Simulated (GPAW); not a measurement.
# PtS2: what the settings do to the optical spectrum, part 2 of 2

Aim: to see which settings the spectrum of PtS2 depends on, and what each costs.

GPAW 26.7.0; DFT, PBE, plane-wave PAW (GPAW data sets), scalar-relativistic, RPA, optical limit.

So far, electronic dielectric constant ε∞, mean over x, y and z (by symmetry where fewer were run): step 3 (dielectric function, RPA) 14.2.

## (7) Scissors of 1.6 eV

A scissors shift moves all empty bands up rigidly, as a cheap stand-in for the quasiparticle correction.

df.py

```python
from gpaw.response.df import DielectricFunction

df = DielectricFunction('full.gpw', frequencies={'type': 'nonlinear', 'domega0': 0.03, 'omega2': 8},
                        ecut=50,
                        eta=0.15,
                        nbands=55,
                        eshift=1.6,
                        txt='df.txt')
for direction in ['x', 'z']:
    df.get_dielectric_function(xc='RPA', direction=direction, filename=f'df_{direction}.csv')
```

On the command line:

```bash
OMP_NUM_THREADS=1 python df.py
```

Numbers of over 12 decimals in the logs are rounded to 6 here.

Output:

```text
Using integrator: PointIntegrator
NonLinearFrequencyDescriptor(from 0.000 to 96.040 eV, 537 points)
Nonperiodic BCs:  [False False False]
Using integrator: PointIntegrator
NonLinearFrequencyDescriptor(from 0.000 to 96.040 eV, 537 points)
Nonperiodic BCs:  [False False False]

Calculating chi0 body with:
    Ground state adapter containing:
    Number of spins: 1
    Number of kpoints: 2025
    Number of irreducible kpoints: 211
    Number of completely occupied states: 14
    Number of partially occupied states: 14

    Linear response parametrization:
    q_c: [0.0, 0.0, 0.0]
[...]
Calculating chi0 optical extensions with:
    Ground state adapter containing:
    Number of spins: 1
    Number of kpoints: 2025
    Number of irreducible kpoints: 211
    Number of completely occupied states: 14
    Number of partially occupied states: 14

    Linear response parametrization:
    Number of frequency points: 537
    Planewave cutoff: 50.0
    Number of bands: 55
    Number of planewaves: 41
    Broadening (eta): 0.15
Integrating chi0 head and wings.

Symmetries of q_c:
    Direct symmetries (Uq -> q): 12
    Indirect symmetries (TUq -> q): 0
In total 12 allowed symmetries.

211 groups of equivalent kpoints. 89.580247% reduction.

Integral kind: spectral function wings
```

Run time: 43 s. Hardware: 1 thread of Arm Neoverse V2, shared host; peak memory 0.29 GiB.

This step gave:

- electronic dielectric constant ε∞, mean over x, y and z (by symmetry where fewer were run): 9.646
- main peak of Im epsilon, first axis: 4.058 eV

The runs together, line E ∥ x. The Im ε, E ∥ x by photon energy; read off at these points:

| photon energy (eV) | base run | scissors of 1.6 eV |
| --- | --- | --- |
| 0.00 | 0 | 0 |
| 0.50 | 0.485 | 0.0776 |
| 1.00 | 2.06 | 0.173 |
| 1.50 | 10.0 | 0.319 |
| 2.00 | 16.1 | 0.612 |
| 2.50 | 18.3 | 1.71 |
| 3.00 | 15.2 | 7.45 |
| 3.50 | 14.0 | 16.1 |
| 4.00 | 10.0 | 18.5 |
| 4.07 | 9.52 | 18.6 |
| 4.50 | 6.77 | 15.9 |
| 5.00 | 4.46 | 14.8 |
| 5.50 | 4.23 | 11.0 |
| 6.00 | 4.67 | 7.34 |
| 6.50 | 4.79 | 4.88 |
| 7.00 | 6.23 | 4.16 |
| 7.50 | 6.50 | 4.85 |
| 7.85 | 7.20 | 4.47 |
| 8.00 | 7.11 | 4.68 |
| 8.50 | 5.92 | 5.94 |
| 9.00 | 4.12 | 6.48 |
| 9.50 | 2.66 | 7.24 |
| 10.00 | 2.21 | 6.19 |
| 10.50 | 2.35 | 4.59 |
| 11.00 | 2.46 | 2.88 |
| 11.50 | 2.61 | 2.26 |
| 12.00 | 2.90 | 2.31 |
| 12.50 | 3.12 | 2.43 |
| 13.00 | 2.77 | 2.59 |
| 13.50 | 2.30 | 2.89 |

ε∞ goes from 14.2 to 9.65, at about the same cost with the bands' step included (this step alone took 43 s, against 44 s).

## (8) Scissors of 2 eV

df.py: that of step 7 with these lines changed.

```diff
@@ -6,3 +6,3 @@
                         nbands=55,
-                        eshift=1.6,
+                        eshift=2.0,
                         txt='df.txt')
```

On the command line:

```bash
OMP_NUM_THREADS=1 python df.py
```

Output:

```text
Using integrator: PointIntegrator
NonLinearFrequencyDescriptor(from 0.000 to 96.040 eV, 537 points)
Nonperiodic BCs:  [False False False]
Using integrator: PointIntegrator
NonLinearFrequencyDescriptor(from 0.000 to 96.040 eV, 537 points)
Nonperiodic BCs:  [False False False]

Calculating chi0 body with:
    Ground state adapter containing:
    Number of spins: 1
    Number of kpoints: 2025
    Number of irreducible kpoints: 211
    Number of completely occupied states: 14
    Number of partially occupied states: 14

    Linear response parametrization:
    q_c: [0.0, 0.0, 0.0]
[...]
Calculating chi0 optical extensions with:
    Ground state adapter containing:
    Number of spins: 1
    Number of kpoints: 2025
    Number of irreducible kpoints: 211
    Number of completely occupied states: 14
    Number of partially occupied states: 14

    Linear response parametrization:
    Number of frequency points: 537
    Planewave cutoff: 50.0
    Number of bands: 55
    Number of planewaves: 41
    Broadening (eta): 0.15
Integrating chi0 head and wings.

Symmetries of q_c:
    Direct symmetries (Uq -> q): 12
    Indirect symmetries (TUq -> q): 0
In total 12 allowed symmetries.

211 groups of equivalent kpoints. 89.580247% reduction.

Integral kind: spectral function wings
```

Wall time 42 s (1 thread); peak memory 0.29 GiB.

Read-outs, printed or worked out from the files:

```
electronic dielectric constant ε∞, mean over x, y and z (by symmetry where fewer were run) : 9.015
main peak of Im epsilon, first axis                                                        : 4.458 eV
```

The runs together, line E ∥ x. The Im ε, E ∥ x by photon energy; read off at these points:

| photon energy (eV) | base run | scissors of 2 eV |
| --- | --- | --- |
| 0.00 | 0 | 0 |
| 0.50 | 0.485 | 0.0578 |
| 1.00 | 2.06 | 0.126 |
| 1.50 | 10.0 | 0.221 |
| 2.00 | 16.1 | 0.379 |
| 2.50 | 18.3 | 0.730 |
| 3.00 | 15.2 | 2.25 |
| 3.50 | 14.0 | 10.3 |
| 4.00 | 10.0 | 16.4 |
| 4.50 | 6.77 | 18.6 |
| 5.00 | 4.46 | 15.5 |
| 5.50 | 4.23 | 14.3 |
| 6.00 | 4.67 | 10.2 |
| 6.50 | 4.79 | 6.89 |
| 7.00 | 6.23 | 4.55 |
| 7.50 | 6.50 | 4.30 |
| 7.85 | 7.20 | 4.81 |
| 8.00 | 7.11 | 4.73 |
| 8.50 | 5.92 | 4.86 |
| 9.00 | 4.12 | 6.30 |
| 9.50 | 2.66 | 6.58 |
| 10.00 | 2.21 | 7.16 |
| 10.50 | 2.35 | 5.98 |
| 11.00 | 2.46 | 4.16 |
| 11.50 | 2.61 | 2.68 |
| 12.00 | 2.90 | 2.23 |
| 12.50 | 3.12 | 2.38 |
| 13.00 | 2.77 | 2.49 |
| 13.50 | 2.30 | 2.63 |

ε∞ goes from 14.2 to 9.01, at about the same cost with the bands' step included (this step alone took 42 s, against 44 s).

The most distinct maxima of the Im ε, E ∥ x (base run) lie at 2.47 and 7.85 eV, the highest at 2.47 eV. 

## (9) Runs side by side

Times include the step that made the bands; memory is that of the last step alone.

Times are for 1 thread of Arm Neoverse V2, shared host. The series side by side:

| no. | run | electronic dielectric constant ε∞, mean over x, y and z (by symmetry where fewer were run) | time | memory (GiB) |
| --- | --- | --- | --- | --- |
| 1 | dielectric function, RPA | 14.22 | 6.1 min | 0.29 |
| 2 | scissors of 0.4 eV | 12.57 | 6.1 min | 0.29 |
| 3 | scissors of 0.8 eV | 11.35 | 6.1 min | 0.29 |
| 4 | scissors of 1.2 eV | 10.41 | 6.1 min | 0.29 |
| 5 | scissors of 1.6 eV | 9.646 | 6 min | 0.29 |
| 6 | scissors of 2 eV | 9.015 | 6 min | 0.29 |

## (10) Outcome

```
electronic dielectric constant ε∞, mean over x, y and z (by symmetry where fewer were run) (RPA) : 14.2
```

ε∞ moves most in “scissors of 2 eV” (-37 %), “scissors of 1.6 eV” (-32 %) and “scissors of 1.2 eV” (-27 %). On the mesh the gap is 0.78 eV and the least direct gap 0.95 eV, so on this mesh the band edges lie at different points. Across the runs of step 9 the electronic dielectric constant ε∞, mean over x, y and z (by symmetry where fewer were run) runs from 9.01 (scissors of 2 eV) to 14.2 (dielectric function, RPA). Excitons and phonon-assisted transitions are missing; PBE gaps are as a rule too small, which pulls the onset down and ε∞ up. Spin-orbit coupling is left out although heavy atoms are present. In this version of GPAW the matrix elements of the optical limit are incomplete, which can lower ε − 1 by up to a tenth where first-row anions or d states rule, and shift it by more in d metals. In the base run the sum runs over mesh points 0.14 Å⁻¹ apart with no interpolation, so peaks are partly noise of the mesh; over so small a direct gap single mesh points weigh heavily, so ε∞, n and their changes from run to run can be far off.

[Machine, clock and banner lines and Python warnings are left out of the logs.]

[Logs are printed without paths, hosts, clocks, repeated set-up lines and the standing remarks that a program may print on its own settings, such as how far it seeks lower states.]

[Hosts, paths, dates, database ids (printed as entryN), source tags and the programs' standing remarks are cut or masked in the printed files.]
